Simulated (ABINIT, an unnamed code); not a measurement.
# How the form of the self-energy moves the gap of PbS (R3m)

Aim: compare treatments of exchange, screening and correlation for the gap of PbS (R3m).

Main program and level: ABINIT 10.8.3; LDA and many-body steps on it, plane waves.

## Step 1: The structure

Symmetry: R3m, No. 160, trigonal system. The conventional cell has a = 4.225 Å, b = 4.225 Å, c = 10.356 Å, α = 90.00°, β = 90.00°, γ = 120.00°. Nearest to Pb lie 6 S at 2.96 to 3.02 Å. Nearest to S lie 6 Pb at 2.96 to 3.02 Å. Farther neighbours and most contacts between anions are not listed.

The cell and positions are those that the Materials Project relaxed with its own functionals (PBE, PBE+U or r2SCAN), kept fixed. This is not the form that PbS usually takes at ambient conditions. Spin-orbit coupling is left out unless a step names it.

## Step 2: Empty states on the mesh, 4×4×4 mesh, 181 bands

This step: ABINIT 10.8.3; DFT, LDA, plane waves, norm-conserving pseudopotentials.

The sums over transitions need many empty states on a uniform mesh; this step solves for them.

File run.abi:

```
acell 3*1.0 Angstrom
rprim 
  2.112661705785 1.219745804520 3.451916251808
  -2.112661705785 1.219745804520 3.451916251808
  0.000000000000 -2.439491609106 3.451916251784
ntypat 2
znucl 82 16
natom 2
typat 1 2
xred 
  0.980565780000 0.980565780000 0.980565780000
  0.475035550000 0.475035550000 0.475035550000
pp_dirpath "pseudos"
pseudos "Pb.upf, S.upf"
ecut 32
ngkpt 4 4 4
nshiftk 1
shiftk 0 0 0
kptopt 1
chksymbreak 0
irdden 1
istwfk *1
nband 181
prtvol 0
optdriver 6
gwr_task "HDIAGO"
paral_kgb 0
occopt 1
indata_prefix "in"
outdata_prefix "out"
tmpdata_prefix "tmp"
```

Command:

```sh
OMP_NUM_THREADS=1 mpirun -n 4 abinit run.abi > log
```

The program printed:

```text
.Version 10.8.3 of ABINIT. v10.8.2 released Aug 2026.

 Symmetries : space group R3 m (#160); Bravais hR (rhombohedral)
[... echo of the input left out ...]
== DATASET  1 ==================================================================
-   mpi_nproc: 4, omp_nthreads: 1 (-1 if OMP is not activated)

--- !DatasetInfo
iteration_state: {dtset: 1, }
dimensions: {natom: 2, nkpt: 13, mband: 181, nsppol: 1, nspinor: 1, nspden: 1, mpw: 3138, }
cutoff_energies: {ecut:  32.0, pawecutdg:  -1.0, }
[...]
Direct band gap semiconductor
 Fundamental gap:     0.328 (eV)
   VBM:     6.439 (eV) at k: [ 5.0000E-01,  0.0000E+00,  0.0000E+00]
   CBM:     6.767 (eV) at k: [ 5.0000E-01,  0.0000E+00,  0.0000E+00]
 Direct gap:         0.328 (eV) at k: [ 5.0000E-01,  0.0000E+00,  0.0000E+00]

== END DATASET(S) ==============================================================
================================================================================

 -outvars: echo values of variables after computation  --------
           etotal      0.0000000000E+00
            nband         181
             nkpt          13
          spgroup         160
 [... the other variables as echoed above ...]

 Calculation completed.
```

Wall time 2.5 min (4 MPI ranks of AMD EPYC 7571, shared host); peak memory 2.4 GiB; 9.9 min of CPU time.

Numbers from this step:

| Item | Value |
| --- | --- |
| gap | 0.3282 eV |
| k of the valence top | 0.5, 0, 0 |
| k of the conduction bottom | 0.5, 0, 0 |
| least direct gap | 0.3282 eV |
| k points computed | 13 |
| lowest point of the top converged band, above the valence top | 108.0553 eV |

On this mesh the gap is 0.328 eV.

The density comes from a self-consistent run that is not shown.

## Step 3: Screening, 4×4×4 mesh, 78 bands, screening to 141.5 eV

The RPA dielectric matrix is built and inverted for each q.

This step: RPA screening on LDA, plane waves, norm-conserving pseudopotentials.

Edit run.abi of step 2 so:

```diff
@@ -20,10 +20,11 @@
 chksymbreak 0
-irdden 1
 istwfk *1
-nband 181
-prtvol 0
-optdriver 6
-gwr_task "HDIAGO"
-paral_kgb 0
 occopt 1
+irdwfk 1
+optdriver 3
+nband 78
+ecuteps 5.2
+inclvkb 2
+awtr 1
+symchi 1
 indata_prefix "in"
```

The program printed:

```text
.Version 10.8.3 of ABINIT. v10.8.2 released Aug 2026.

 Symmetries : space group R3 m (#160); Bravais hR (rhombohedral)
[... echo of the input left out ...]
== DATASET  1 ==================================================================
-   mpi_nproc: 4, omp_nthreads: 1 (-1 if OMP is not activated)

--- !DatasetInfo
iteration_state: {dtset: 1, }
dimensions: {natom: 2, nkpt: 13, mband: 78, nsppol: 1, nspinor: 1, nspden: 1, mpw: 3138, }
cutoff_energies: {ecut:  32.0, pawecutdg:  -1.0, }
electrons: {nelect:   2.80000000E+01, charge:   0.00000000E+00, occopt:   1.00000000E+00, tsmear:   1.00000000E-02, }

 SCREENING: Calculation of the susceptibility and dielectric matrices

 Based on a program developped by R.W. Godby, V. Olevano, G. Onida, and L. Reining.
 Incorporated in ABINIT by V. Olevano, G.-M. Rignanese, and M. Torrent.
.Using double precision arithmetic ; gwpc =  8

[... cell and pseudopotentials left out ...]
--------------------------------------------------------------------------------

 ==== K-mesh for the wavefunctions ====
 Number of points in the irreducible wedge :    13
[... list of points left out ...]
 Together with  6 symmetry operations and time-reversal symmetry
 yields    64 points in the full Brillouin Zone.

 ==== Q-mesh for the screening function ====
 Number of points in the irreducible wedge :    13
[... list of points left out ...]
 Together with  6 symmetry operations and time-reversal symmetry
 yields    64 points in the full Brillouin Zone.

 setmesh: FFT mesh size selected  =    30x   30x   30
          total number of points  =        27000

 vcoul_init : cutoff-mode = AUXILIARY_FUNCTION
 q-points for optical limit:   1
     1)      0.000010    0.000020    0.000030

- screening: taking advantage of time-reversal symmetry
- Maximum band index for partially occupied states nbvw = 14
- Remaining bands to be divided among processors   nbcw = 64
- Number of bands treated by each node ~16

 Number of electrons calculated from density =   28.0000; Expected =   28.0000
 average of density, n =  0.077741
 r_s =    1.4535
 omega_plasma =   26.8956 [eV]

 calculating chi0 at frequencies [eV] :
  1    0.000000E+00    0.000000E+00
  2    0.000000E+00    2.689558E+01

--------------------------------------------------------------------------------
  q-point number  1        q = ( 0.000000, 0.000000, 0.000000) [r.l.u.]
--------------------------------------------------------------------------------
[... chi0 elements left out ...]
 For q-point:  0.000010 0.000020 0.000030
  dielectric constant =  71.2211
  dielectric constant without local fields =  77.5856

  Average fulfillment of the sum rule on Im[epsilon] for q-point    1 :     61.99  [%]
[... wings left out ...]
  q-point number  2        q = ( 0.250000, 0.000000, 0.000000) [r.l.u.]
--------------------------------------------------------------------------------
[... chi0 elements left out ...]
  Average fulfillment of the sum rule on Im[epsilon] for q-point    2 :     78.34  [%]

 [... 11 further q-points ...]
```

Elapsed: 2.3 min, on 4 MPI ranks; peak memory 1.1 GiB.

This step gave:

- ε∞ with local fields, on this mesh, along the program's q direction: 71.22
- the same without local fields: 77.59
- plasma frequency: 26.90 eV
- plane waves in the screening matrix: 181

Local fields lower ε∞ by 8 %. On a Γ-centred mesh this coarse the value itself is usually too large, while a short band sum pulls it down.

## Step 4: G0W0, Godby-Needs plasmon pole

The self-energy is evaluated for the states that the input lists, and the levels follow from it, in one-shot runs by the linearised quasiparticle equation.

This step: G0W0 on LDA, plane waves, norm-conserving pseudopotentials.

Edit run.abi of step 3 so:

```diff
@@ -23,8 +23,17 @@
 irdwfk 1
-optdriver 3
+optdriver 4
 nband 78
+gwcalctyp 0
+ecutsigx 32
+symsigma 1
+nkptgw 2
+kptgw 
+  0.5000000000 0.0000000000 0.0000000000
+  0.0000000000 0.0000000000 0.0000000000
+bdgw 
+  13 16
+  12 17
 ecuteps 5.2
-inclvkb 2
-awtr 1
-symchi 1
+irdscr 1
+ppmodel 1
 indata_prefix "in"
```

The program printed:

```text
.Version 10.8.3 of ABINIT. v10.8.2 released Aug 2026.

 Symmetries : space group R3 m (#160); Bravais hR (rhombohedral)
[... echo of the input left out ...]
== DATASET  1 ==================================================================
-   mpi_nproc: 4, omp_nthreads: 1 (-1 if OMP is not activated)

--- !DatasetInfo
iteration_state: {dtset: 1, }
dimensions: {natom: 2, nkpt: 13, mband: 78, nsppol: 1, nspinor: 1, nspden: 1, mpw: 3138, }
cutoff_energies: {ecut:  32.0, pawecutdg:  -1.0, }
electrons: {nelect:   2.80000000E+01, charge:   0.00000000E+00, occopt:   1.00000000E+00, tsmear:   1.00000000E-02, }

 SIGMA: Calculation of the GW corrections

 Based on a program developped by R.W. Godby, V. Olevano, G. Onida, and L. Reining.
 Incorporated in ABINIT by V. Olevano, G.-M. Rignanese, and M. Torrent.
.Using double precision arithmetic ; gwpc =  8

[... cell and pseudopotentials left out ...]
--------------------------------------------------------------------------------

 ==== K-mesh for the wavefunctions ====
 Number of points in the irreducible wedge :    13
[... list of points left out ...]
 Together with  6 symmetry operations and time-reversal symmetry
 yields    64 points in the full Brillouin Zone.

 ==== Q-mesh for screening function ====
 Number of points in the irreducible wedge :    13
[... list of points left out ...]
 Together with  6 symmetry operations and time-reversal symmetry
 yields    64 points in the full Brillouin Zone.

 vcoul_init : cutoff-mode = AUXILIARY_FUNCTION
 q-points for optical limit:   1
     1)      0.000010    0.000020    0.000030
 setmesh: FFT mesh size selected  =    45x   45x   45
          total number of points  =        91125

 Number of electrons calculated from density =   28.0000; Expected =   28.0000
 average of density, n =  0.077741
 r_s =    1.4535
 omega_plasma =   26.8956 [eV]

 === KS Band Gaps ===
  >>>> For spin  1
   Minimum direct gap =   0.3282 [eV], located at k-point      :   0.5000  0.0000  0.0000
   Fundamental gap    =   0.3282 [eV], Top of valence bands at :   0.5000  0.0000  0.0000
                                       Bottom of conduction at :   0.5000  0.0000  0.0000
 SIGMA fundamental parameters:
 PLASMON POLE MODEL  1
 number of plane-waves for SigmaX                 3119
 number of plane-waves for SigmaC and W            181
 number of plane-waves for wavefunctions          3119
 number of bands                                    78
 number of independent spin polarizations            1
 number of spinorial components                      1
 number of k-points in IBZ                          13
 number of q-points in IBZ                          13
 number of symmetry operations                       6
 number of k-points in BZ                           64
 number of q-points in BZ                           64
 number of frequencies for dSigma/dE                 9
 frequency step for dSigma/dE [eV]                0.25
 number of omega for Sigma on real axis              0
 max omega for Sigma on real axis  [eV]           0.00
 zcut for avoiding poles [eV]                     0.10

 EPSILON^-1 parameters (SCR file):
 dimension of the eps^-1 matrix on file            181
 dimension of the eps^-1 matrix used               181
 number of plane-waves for wavefunctions          3119
 number of bands                                    78
 number of q-points in IBZ                          13
 number of frequencies                               2
 number of real frequencies                          1
 number of imag frequencies                          1

 matrix elements of self-energy operator (all in [eV])

 Perturbative Calculation

--- !SelfEnergy_ee
iteration_state: {dtset: 1, }
kpoint     : [   0.500,    0.000,    0.000, ]
spin       : 1
KS_gap     :    0.328
QP_gap     :    0.698
Delta_QP_KS:    0.370
data: !SigmaeeData |
     Band     E0 <VxcDFT>   SigX SigC(E0)      Z dSigC/dE  Sig(E)    E-E0       E
       13   4.829 -12.887 -15.724   2.337   0.765  -0.307 -13.270  -0.383   4.446
       14   6.439 -13.791 -15.041   1.153   0.781  -0.280 -13.867  -0.076   6.363
       15   6.767 -10.406  -6.767  -3.274   0.804  -0.244 -10.112   0.294   7.061
       16   8.376 -11.315  -7.216  -3.456   0.805  -0.243 -10.798   0.517   8.894

--- !SelfEnergy_ee
iteration_state: {dtset: 1, }
kpoint     : [   0.000,    0.000,    0.000, ]
spin       : 1
KS_gap     :    7.008
QP_gap     :    8.017
Delta_QP_KS:    1.009
data: !SigmaeeData |
     Band     E0 <VxcDFT>   SigX SigC(E0)      Z dSigC/dE  Sig(E)    E-E0       E
       12   4.444 -12.574 -15.513   2.488   0.763  -0.310 -12.918  -0.344   4.100
       13   4.444 -12.574 -15.513   2.488   0.763  -0.310 -12.918  -0.344   4.100
       14   4.447 -12.567 -15.502   2.485   0.763  -0.311 -12.910  -0.343   4.104
       15  11.455 -12.341  -7.023  -4.468   0.784  -0.276 -11.675   0.666  12.121
       16  11.479 -12.365  -7.031  -4.475   0.784  -0.276 -11.692   0.673  12.152
       17  11.479 -12.365  -7.031  -4.475   0.784  -0.276 -11.692   0.673  12.152

== END DATASET(S) ==============================================================
================================================================================

 -outvars: echo values of variables after computation  --------
           etotal      0.0000000000E+00
            nband          78
             nkpt          13
          spgroup         160
 [... the other variables as echoed above ...]

 Calculation completed.
```

It took 24 s on 4 MPI ranks; peak memory 0.9 GiB.

Numbers from this step:

```
G0W0 gap on the points computed              : 0.6980 eV
starting gap on the mesh                     : 0.3282 eV
k of the valence top                         : 0.5, 0, 0
k of the conduction bottom                   : 0.5, 0, 0
Z at the valence top                         : 0.781
Z at the conduction bottom                   : 0.804
least direct G0W0 gap on the computed points : 0.6980 eV
```

The gap on the mesh goes from 0.33 eV to 0.70 eV, a correction of +0.37 eV.

## Step 5: G0W0, von der Linden-Horsch plasmon pole

Edit run.abi of step 4 so:

```diff
@@ -37,3 +37,3 @@
 irdscr 1
-ppmodel 1
+ppmodel 3
 indata_prefix "in"
```

The program printed:

```text
.Version 10.8.3 of ABINIT. v10.8.2 released Aug 2026.

 Symmetries : space group R3 m (#160); Bravais hR (rhombohedral)
[... echo of the input left out ...]
== DATASET  1 ==================================================================
-   mpi_nproc: 4, omp_nthreads: 1 (-1 if OMP is not activated)

--- !DatasetInfo
iteration_state: {dtset: 1, }
dimensions: {natom: 2, nkpt: 13, mband: 78, nsppol: 1, nspinor: 1, nspden: 1, mpw: 3138, }
cutoff_energies: {ecut:  32.0, pawecutdg:  -1.0, }
electrons: {nelect:   2.80000000E+01, charge:   0.00000000E+00, occopt:   1.00000000E+00, tsmear:   1.00000000E-02, }

 SIGMA: Calculation of the GW corrections

 Based on a program developped by R.W. Godby, V. Olevano, G. Onida, and L. Reining.
 Incorporated in ABINIT by V. Olevano, G.-M. Rignanese, and M. Torrent.
.Using double precision arithmetic ; gwpc =  8

[... cell and pseudopotentials left out ...]
--------------------------------------------------------------------------------

 ==== K-mesh for the wavefunctions ====
 Number of points in the irreducible wedge :    13
[... list of points left out ...]
 Together with  6 symmetry operations and time-reversal symmetry
 yields    64 points in the full Brillouin Zone.

 ==== Q-mesh for screening function ====
 Number of points in the irreducible wedge :    13
[... list of points left out ...]
 Together with  6 symmetry operations and time-reversal symmetry
 yields    64 points in the full Brillouin Zone.

 vcoul_init : cutoff-mode = AUXILIARY_FUNCTION
 q-points for optical limit:   1
     1)      0.000010    0.000020    0.000030
 setmesh: FFT mesh size selected  =    45x   45x   45
          total number of points  =        91125

 Number of electrons calculated from density =   28.0000; Expected =   28.0000
[...]
number of omega for Sigma on real axis              0
 max omega for Sigma on real axis  [eV]           0.00
 zcut for avoiding poles [eV]                     0.10

 EPSILON^-1 parameters (SCR file):
 dimension of the eps^-1 matrix on file            181
 dimension of the eps^-1 matrix used               181
 number of plane-waves for wavefunctions          3119
 number of bands                                    78
 number of q-points in IBZ                          13
 number of frequencies                               2
 number of real frequencies                          1
 number of imag frequencies                          1

 matrix elements of self-energy operator (all in [eV])

 Perturbative Calculation

--- !SelfEnergy_ee
iteration_state: {dtset: 1, }
kpoint     : [   0.500,    0.000,    0.000, ]
spin       : 1
KS_gap     :    0.328
QP_gap     :    0.649
Delta_QP_KS:    0.320
data: !SigmaeeData |
     Band     E0 <VxcDFT>   SigX SigC(E0)      Z dSigC/dE  Sig(E)    E-E0       E
       13   4.829 -12.887 -15.724   1.935   0.831  -0.203 -13.637  -0.750   4.079
       14   6.439 -13.791 -15.041   0.789   0.841  -0.189 -14.179  -0.388   6.051
       15   6.767 -10.406  -6.767  -3.717   0.865  -0.157 -10.473  -0.067   6.699
[...]
--- !SelfEnergy_ee
iteration_state: {dtset: 1, }
kpoint     : [   0.000,    0.000,    0.000, ]
spin       : 1
KS_gap     :    7.008
QP_gap     :    8.261
Delta_QP_KS:    1.253
data: !SigmaeeData |
     Band     E0 <VxcDFT>   SigX SigC(E0)      Z dSigC/dE  Sig(E)    E-E0       E
[...]
16  11.479 -12.365  -7.031  -4.717   0.856  -0.168 -11.836   0.528  12.007
       17  11.479 -12.365  -7.031  -4.717   0.856  -0.168 -11.836   0.528  12.007

== END DATASET(S) ==============================================================
================================================================================

 -outvars: echo values of variables after computation  --------
           etotal      0.0000000000E+00
            nband          78
             nkpt          13
          spgroup         160
 [... the other variables as echoed above ...]

 Calculation completed.
```

Run time: 16 s. Hardware: 4 MPI ranks; peak memory 0.86 GiB.

Numbers from this step:

```yaml
g0w0_gap_on_the_points_computed: 0.6480 eV
starting_gap_on_the_mesh: 0.3282 eV
k_of_the_valence_top: 0.5, 0, 0
k_of_the_conduction_bottom: 0.5, 0, 0
z_at_the_valence_top: 0.841
z_at_the_conduction_bottom: 0.865
least_direct_g0w0_gap_on_the_computed_points: 0.6480 eV
```

Against G0W0 in ABINIT (4×4×4 mesh, 78 bands, screening to 141.5 eV, Godby-Needs plasmon pole), the gap moves by −0.050 eV.

## Step 6: G0W0, Engel-Farid plasmon pole

Edit run.abi of step 5 so:

```diff
@@ -37,3 +37,3 @@
 irdscr 1
-ppmodel 3
+ppmodel 4
 indata_prefix "in"
```

The program printed:

```text
.Version 10.8.3 of ABINIT. v10.8.2 released Aug 2026.

 Symmetries : space group R3 m (#160); Bravais hR (rhombohedral)
[... echo of the input left out ...]
== DATASET  1 ==================================================================
-   mpi_nproc: 4, omp_nthreads: 1 (-1 if OMP is not activated)

--- !DatasetInfo
iteration_state: {dtset: 1, }
dimensions: {natom: 2, nkpt: 13, mband: 78, nsppol: 1, nspinor: 1, nspden: 1, mpw: 3138, }
cutoff_energies: {ecut:  32.0, pawecutdg:  -1.0, }
[...]
Band     E0 <VxcDFT>   SigX SigC(E0)      Z dSigC/dE  Sig(E)    E-E0       E
[...]
16  11.479 -12.365  -7.031  -4.593   0.784  -0.275 -11.784   0.581  12.060
       17  11.479 -12.365  -7.031  -4.593   0.784  -0.275 -11.784   0.581  12.060

== END DATASET(S) ==============================================================
================================================================================

 -outvars: echo values of variables after computation  --------
           etotal      0.0000000000E+00
            nband          78
             nkpt          13
          spgroup         160
 [... the other variables as echoed above ...]

 Calculation completed.
```

Wall time 16 s (4 MPI ranks); peak memory 0.87 GiB.

This step gave:

| Quantity | Value |
| --- | --- |
| G0W0 gap on the points computed | 0.7200 eV |
| starting gap on the mesh | 0.3282 eV |
| k of the valence top | 0.5, 0, 0 |
| k of the conduction bottom | 0.5, 0, 0 |
| least direct G0W0 gap on the computed points | 0.7200 eV |

Against G0W0 in ABINIT (4×4×4 mesh, 78 bands, screening to 141.5 eV, Godby-Needs plasmon pole), the gap moves by +0.022 eV.

(Part 1 of 2 ends here.)

[Paths, hosts, dates, memory and timing lines, banners, echoed tables and standing remarks are left out of the program output.]

[Logs are printed without paths, hosts, clocks, repeated set-up lines and the standing remarks that a program may print on its own settings, such as how far it seeks lower states.]

[Runs of the session that timed out or met a known fault of the program may be left out.]

[Hosts, paths, dates, database ids (printed as entryN), source tags and the programs' standing remarks are cut or masked in the printed files.]

[G0W0 gaps are taken among the corrected bands and points alone; a level outside them can change the order at an edge.]

[Where the unnamed code stands beside ABINIT at settings called matched, ABINIT's density can come from a denser mesh and the files from another edition; pairs whose starting gaps differed by over 0.03 eV were left out, so agreement reads better than it is.]
